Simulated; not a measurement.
# Sr2SnO4 (Cmce): the host for defect calculations, part 2 of 2

Before any defect goes in: Sr2SnO4 (Cmce) at rest, and how it screens a charge.

Plane-wave PAW DFT, PBEsol; relaxation of the host's cell and atoms (the session's first sound run).

So far: The starting structure; Host cell relaxation. The relaxed cell has a, b, c = 5.709, 12.402, 5.836 Å (conventional setting).

## Step 3: Dielectric tensors of the host

This step: plane-wave PAW DFPT, PBEsol; dielectric tensors, Born charges and zone-centre modes of the host.

eps/input.yaml

```yaml
crystal:
  lattice:
    - [2.8544648926, -6.2010920536, 0.0]
    - [2.8544648926, 6.2010920536, 0.0]
    - [0.0, 0.0, 5.8357660941]
  atoms:
    - { symbol: Sr, position: [0.8530343762, 0.1469656238, 0.5149242719] }
    - { symbol: Sr, position: [0.1469656238, 0.8530343762, 0.4850757281] }
    - { symbol: Sr, position: [0.6469656238, 0.3530343762, 0.0149242719] }
    - { symbol: Sr, position: [0.3530343762, 0.6469656238, 0.9850757281] }
    - { symbol: Sn, position: [0.5, 0.5, 0.5] }
    - { symbol: Sn, position: [0.0, 0.0, 0.0] }
    - { symbol: O, position: [0.6637955325, 0.3362044675, 0.4437406723] }
    - { symbol: O, position: [0.3362044675, 0.6637955325, 0.5562593277] }
    - { symbol: O, position: [0.8362044675, 0.1637955325, 0.9437406723] }
    - { symbol: O, position: [0.1637955325, 0.8362044675, 0.0562593277] }
    - { symbol: O, position: [0.271017839, 0.228982161, 0.75] }
    - { symbol: O, position: [0.228982161, 0.271017839, 0.25] }
    - { symbol: O, position: [0.771017839, 0.728982161, 0.75] }
    - { symbol: O, position: [0.728982161, 0.771017839, 0.25] }
basis:
  ecutwfc: 420
hamiltonian:
  xc: pbesol
kpoints:
  mp_grid: { grid: [5, 5, 4] }
scf:
  occupations: { method: fixed }
  max_iter: 100
phonons:
  method: dfpt
  dielectric: true
  rigid_motions: translations
```

Run with:

```
dft run input.yaml --threads 4 --pin off --max-ram 6594MiB --backend cpu --events-out ev --progress --plain --runs-dir out
```

Numbers of over 12 decimals in the logs are rounded to 6 here.

The program printed:

```text
[...]
Crystal: 14 atoms, lattice volume = 206.595 Å³
Basis set: ecut = 420 eV, 4035 PW (Γ), exchange–correlation on 96×96×80 points (8 copies of the dense FFT grid, shifted against one another)
Bands: 72, of which v1, the nominal top of the filled ones, is band 58 counted from 1 (57 counted from 0)
Symmetry: 8 space group operations
k-points: 51 of 100 (irreducible under 1 space group operation, time reversal used)
[...]
SCF iter   1: F=—  HF=-30369.427719 eV  |F-HF|=—  |Δ(HF+E_count)|=         —  Δρ=1.48e-2  dr2=3.85e-1  ethr=1.77e-3  ⟨swp⟩=5.9  Hψ=15559  notcnv=0  defer=571
[...]
SCF iter  10: F=-30369.329400 eV  HF=-30369.329400 eV  |F-HF|=7.28e-12  |Δ(HF+E_count)|=  4.07e-10  Δρ=8.11e-8  dr2=1.73e-11  ethr=1.00e-12  ⟨swp⟩=20.6  Hψ=31409  notcnv=0
SCF 1 converged in 10 iterations: F = -30369.329400 eV  dr2 = 1.73e-11
[...]
NSCF: frozen V_eff on 8 k-points
DFPT response loops at Γ: preconditioner auto → Resta (q_TF=auto, 2.478 Å⁻¹)  ε∞=4.5 (no band partly filled); β = 1.00, the filter's whole step (`scf.mixing.beta` (0.50) is not read by the response loops at its default; [...]
── the response to a field inside a basis, on 6×6×4 k-points: an SCF that follows is theirs, and a resumed run solves both again ──
Bands: 59, of which v1, the nominal top of the filled ones, is band 58 counted from 1 (57 counted from 0)
k-points: 24 of 144
[...]
Eigensolver: Dense (24 Hₖ)
SCF iter   1: F=—  HF=-30369.071165 eV  |F-HF|=—  |Δ(HF+E_count)|=         —  Δρ=5.89e-4  dr2=2.01e-4  ethr=1.00e-1
[...]
SCF iter   6: F=-30369.071324 eV  HF=-30369.071324 eV  |F-HF|=1.14e-8  |Δ(HF+E_count)|=   2.74e-8  Δρ=2.70e-6  dr2=1.53e-8  ethr=2.68e-10
SCF 1 converged in 6 iterations: F = -30369.071324 eV  dr2 = 1.53e-8
[...]
SCF converged after 10 iterations
Free energy (F): -30369.329400 eV
[...]
Internal energy: -30369.329400 eV  (E = F + TS)
E sigma→0 (E₀):  -30369.329400 eV
Fermi energy:    8.238236 eV
[...]
--- Band table (eV; the first three rows and the last of 51) ---
[...]
[... further k-points left out ...]
--- Phonons (Γ-DFPT): 12 representative perturbations + reference, on 51 of 100 k-points (Σ response iterations 48) ---
  k mesh reduced under 1 symmetry operation, with k and −k counted as one. Each operation leaves every solved perturbation unchanged. A smaller set is not considered because the run solves the response to a homogeneous field
  ASR residual: 9.591e-5 → 0.000e0 eV/Å²; symmetrization residual: 4.406e-6 eV/Å²
  ASR residual per site (eV/Å²): 9.59e-5 9.59e-5 9.59e-5 9.59e-5 1.94e-5 1.94e-5 2.37e-5 2.37e-5 2.37e-5 2.37e-5 2.94e-5 2.94e-5 2.94e-5 2.94e-5
  Γ frequencies (cm⁻¹): -29.09 0.00 0.00 0.00 22.59 68.76 80.69 118.76 119.00 125.97 126.90 138.86 152.42 157.25 165.00 172.39 174.14 179.72 188.23 210.07 212.48 214.04 243.35 248.29 260.78 262.29 270.46 285.95 312.95 331.82 335.00 346.58 354.97 376.89 487.56 [...]
  ε∞ (high-frequency dielectric tensor):
        3.947916     0.000000     0.000000
        0.000000     4.010399    -0.000000
        0.000000    -0.000000     4.047757
  softest optical mode at Γ: -29.09 cm⁻¹; the repairs (sum rule, projections) moved no ω² at Γ by more than (1.92 cm⁻¹)²
  Born effective charges Z* (e; rows j = field, columns β = displacement):
    site 0:
         2.31657    0.00000   -0.00000
         0.00000    2.63327   -0.02063
        -0.00000    0.05411    2.42087
    site 1:
         2.31657    0.00000   -0.00000
         0.00000    2.63327   -0.02063
        -0.00000    0.05411    2.42087
    site 2:
         2.31657   -0.00000   -0.00000
         0.00000    2.63327    0.02063
        -0.00000   -0.05411    2.42087
    site 3:
         2.31657   -0.00000   -0.00000
         0.00000    2.63327    0.02063
        -0.00000   -0.05411    2.42087
    site 4:
         4.22689    0.00000   -0.00000
         0.00000    3.56095    0.24755
        -0.00000   -0.12927    4.36877
    site 5:
         4.22689    0.00000   -0.00000
         0.00000    3.56095   -0.24755
        -0.00000    0.12927    4.36877
    site 6:
        -1.90850    0.00000   -0.00000
         0.00000   -2.75934    0.03388
        -0.00000   -0.01461   -1.98125
    site 7:
        -1.90850    0.00000   -0.00000
         0.00000   -2.75934    0.03388
        -0.00000   -0.01461   -1.98125
    site 8:
        -1.90850    0.00000   -0.00000
         0.00000   -2.75934   -0.03388
        -0.00000    0.01461   -1.98125
    site 9:
        -1.90850    0.00000   -0.00000
         0.00000   -2.75934   -0.03388
        -0.00000    0.01461   -1.98125
    site 10:
        -2.52152   -0.00000    0.70112
        -0.00000   -1.65441    0.00000
         0.62717   -0.00000   -2.62401
    site 11:
        -2.52152   -0.00000   -0.70112
        -0.00000   -1.65441    0.00000
        -0.62717   -0.00000   -2.62401
    site 12:
        -2.52152    0.00000   -0.70112
        -0.00000   -1.65441    0.00000
        -0.62717   -0.00000   -2.62401
    site 13:
        -2.52152   -0.00000    0.70112
        -0.00000   -1.65441    0.00000
         0.62717   -0.00000   -2.62401
  Z* charge neutrality: 2.431e-2 e pre-enforcement
  solved inside a basis spanned on kpoints, on 6×6×4 k-points, its susceptibility summed on 8×8×6: ε∞ is read to err by 2.1e-2, Z* by 2.4e-2 e (field_mesh: kpoints solves on kpoints); Z* is corrected for what the basis lacks
  optical modes at Γ without the LO–TO term, one row a degenerate level:
      ω (cm⁻¹)  modes    IR ((D/Å)²/amu)
        -29.09      1             0.0000
         22.59      1             0.0000
         68.76      1             0.0000
         80.69      1            20.4984
        118.76      1             0.6124
        119.00      1             0.0000
        125.97      1             0.0000
        126.90      1             0.0000
        138.86      1             1.8457
        152.42      1             4.6574
        157.25      1             0.0000
        165.00      1             0.0000
        172.39      1             0.0000
        174.14      1             0.0000
        179.72      1             9.6777
        188.23      1             1.0213
        210.07      1             0.5383
        212.48      1             0.0000
        214.04      1             0.0000
        243.35      1            27.6099
        248.29      1             2.5079
        260.78      1             6.1410
        262.29      1             0.0000
        270.46      1            43.4084
        285.95      1             0.0000
        312.95      1             0.0000
        331.82      1            22.9970
        335.00      1             0.0000
        346.58      1             0.0000
        354.97      1             0.4586
        376.89      1             0.0000
        487.56      1             0.0000
        538.49      1             0.2745
        540.34      1            34.4810
        540.46      1             0.0000
        560.46      1             0.0000
        630.06      1            23.9856
        649.55      1            22.5958
        732.59      1             0.0000
  optical modes at Γ + LO–TO along q̂ = [1.0000, 0.0000, 0.0000]:
      ω (cm⁻¹)  modes    IR ((D/Å)²/amu)
        -29.09      1             0.0000
         22.59      1             0.0000
         68.76      1             0.0000
        118.76      1             0.6124
        119.00      1             0.0000
        125.97      1             0.0000
        126.90      1             0.0000
        138.86      1             1.8457
        150.15      1             1.3719
        152.42      1             4.6574
        157.25      1             0.0000
        165.00      1             0.0000
        172.39      1             0.0000
        174.14      1             0.0000
        179.72      1             9.6777
        190.98      1             0.1442
        210.07      1             0.5383
        212.48      1             0.0000
        214.04      1             0.0000
        248.29      1             2.5079
        260.78      1             6.1410
        262.29      1             0.0000
        270.46      1            43.4084
        285.95      1             0.0000
        312.95      1             0.0000
        331.82      1            22.9970
        335.00      1             0.0000
        346.58      1             0.0000
        354.97      1             0.4586
        376.89      1             0.0000
        381.19      1            27.8384
        487.56      1             0.0000
        538.49      1             0.2745
        540.34      1            34.4810
        540.46      1             0.0000
        560.46      1             0.0000
        649.55      1            22.5958
        696.43      1            43.7608
        732.59      1             0.0000
  optical modes at Γ + LO–TO along q̂ = [0.0000, 1.0000, 0.0000]:
      ω (cm⁻¹)  modes    IR ((D/Å)²/amu)
        -29.09      1             0.0000
         22.59      1             0.0000
         68.76      1             0.0000
         80.69      1            20.4984
        118.76      1             0.6124
        119.00      1             0.0000
        125.97      1             0.0000
        126.90      1             0.0000
        142.84      1             0.0974
        152.42      1             4.6574
        157.25      1             0.0000
        165.00      1             0.0000
        172.39      1             0.0000
        174.14      1             0.0000
        188.23      1             1.0213
        206.72      1             1.4378
        210.07      1             0.5383
        212.48      1             0.0000
        214.04      1             0.0000
        243.35      1            27.6099
        255.17      1             0.6533
        260.78      1             6.1410
        262.29      1             0.0000
        270.46      1            43.4084
        285.95      1             0.0000
        312.95      1             0.0000
        335.00      1             0.0000
        346.58      1             0.0000
        354.36      1             0.0601
        376.89      1             0.0000
        394.32      1            10.3596
        487.56      1             0.0000
        538.49      1             0.2745
        540.46      1             0.0000
        560.46      1             0.0000
        630.06      1            23.9856
        645.96      1            59.3596
        649.55      1            22.5958
        732.59      1             0.0000
  optical modes at Γ + LO–TO along q̂ = [0.0000, 0.0000, 1.0000]:
      ω (cm⁻¹)  modes    IR ((D/Å)²/amu)
        -29.09      1             0.0000
         22.59      1             0.0000
         68.76      1             0.0000
         80.69      1            20.4984
        119.00      1             0.0000
        120.14      1             0.0271
        125.97      1             0.0000
        126.90      1             0.0000
        138.86      1             1.8457
        157.25      1             0.0000
        162.26      1             0.2982
        165.00      1             0.0000
        172.39      1             0.0000
        174.14      1             0.0000
        179.72      1             9.6777
        188.23      1             1.0213
        210.72      1             0.0208
        212.48      1             0.0000
        214.04      1             0.0000
        243.35      1            27.6099
        248.29      1             2.5079
        261.97      1             0.0085
        262.29      1             0.0000
        285.95      1             0.0000
        312.95      1             0.0000
        331.82      1            22.9970
        335.00      1             0.0000
        346.58      1             0.0000
        354.97      1             0.4586
        376.89      1             0.0000
        426.79      1            32.1907
        487.56      1             0.0000
        539.29      1             0.4206
        540.34      1            34.4810
        540.46      1             0.0000
        560.46      1             0.0000
        630.06      1            23.9856
        712.21      1            45.2619
        732.59      1             0.0000
```

Elapsed: 10 min, on 4 threads of Arm Neoverse V1, shared host; peak memory 3.6 GiB.

In the SCF lines HF is the Harris–Foulkes energy and dr2 the Hartree energy of the density residual, in eV; the loop may stop once dr2 is under the threshold and the program's other checks hold. Hψ counts applications of the Hamiltonian.

## Step 4: Results

```yaml
primitive_cell_vectors_lengths: 6.827, 6.827, 5.836 Å
```

The cell shrank by 1.2 % in volume. From the first step to the last the energy fell by 0.035 eV, across changes of basis, and the largest move was 0.05 Å (O9 and 3 other atoms alike). The k-mesh can miss the band edges, so this gap is an upper bound at this level. All at zero temperature.

[Logs are printed without paths, hosts, clocks, repeated set-up lines and the standing remarks that a program may print on its own settings, such as how far it seeks lower states.]

[Hosts, paths, dates, database ids (printed as entryN), source tags and the programs' standing remarks are cut or masked in the printed files.]

[Runs of the host that timed out are not shown.]

[For some hosts the program warned that the k-mesh of the response run may be too coarse for force constants and the static dielectric constant; such warnings are not always shown.]
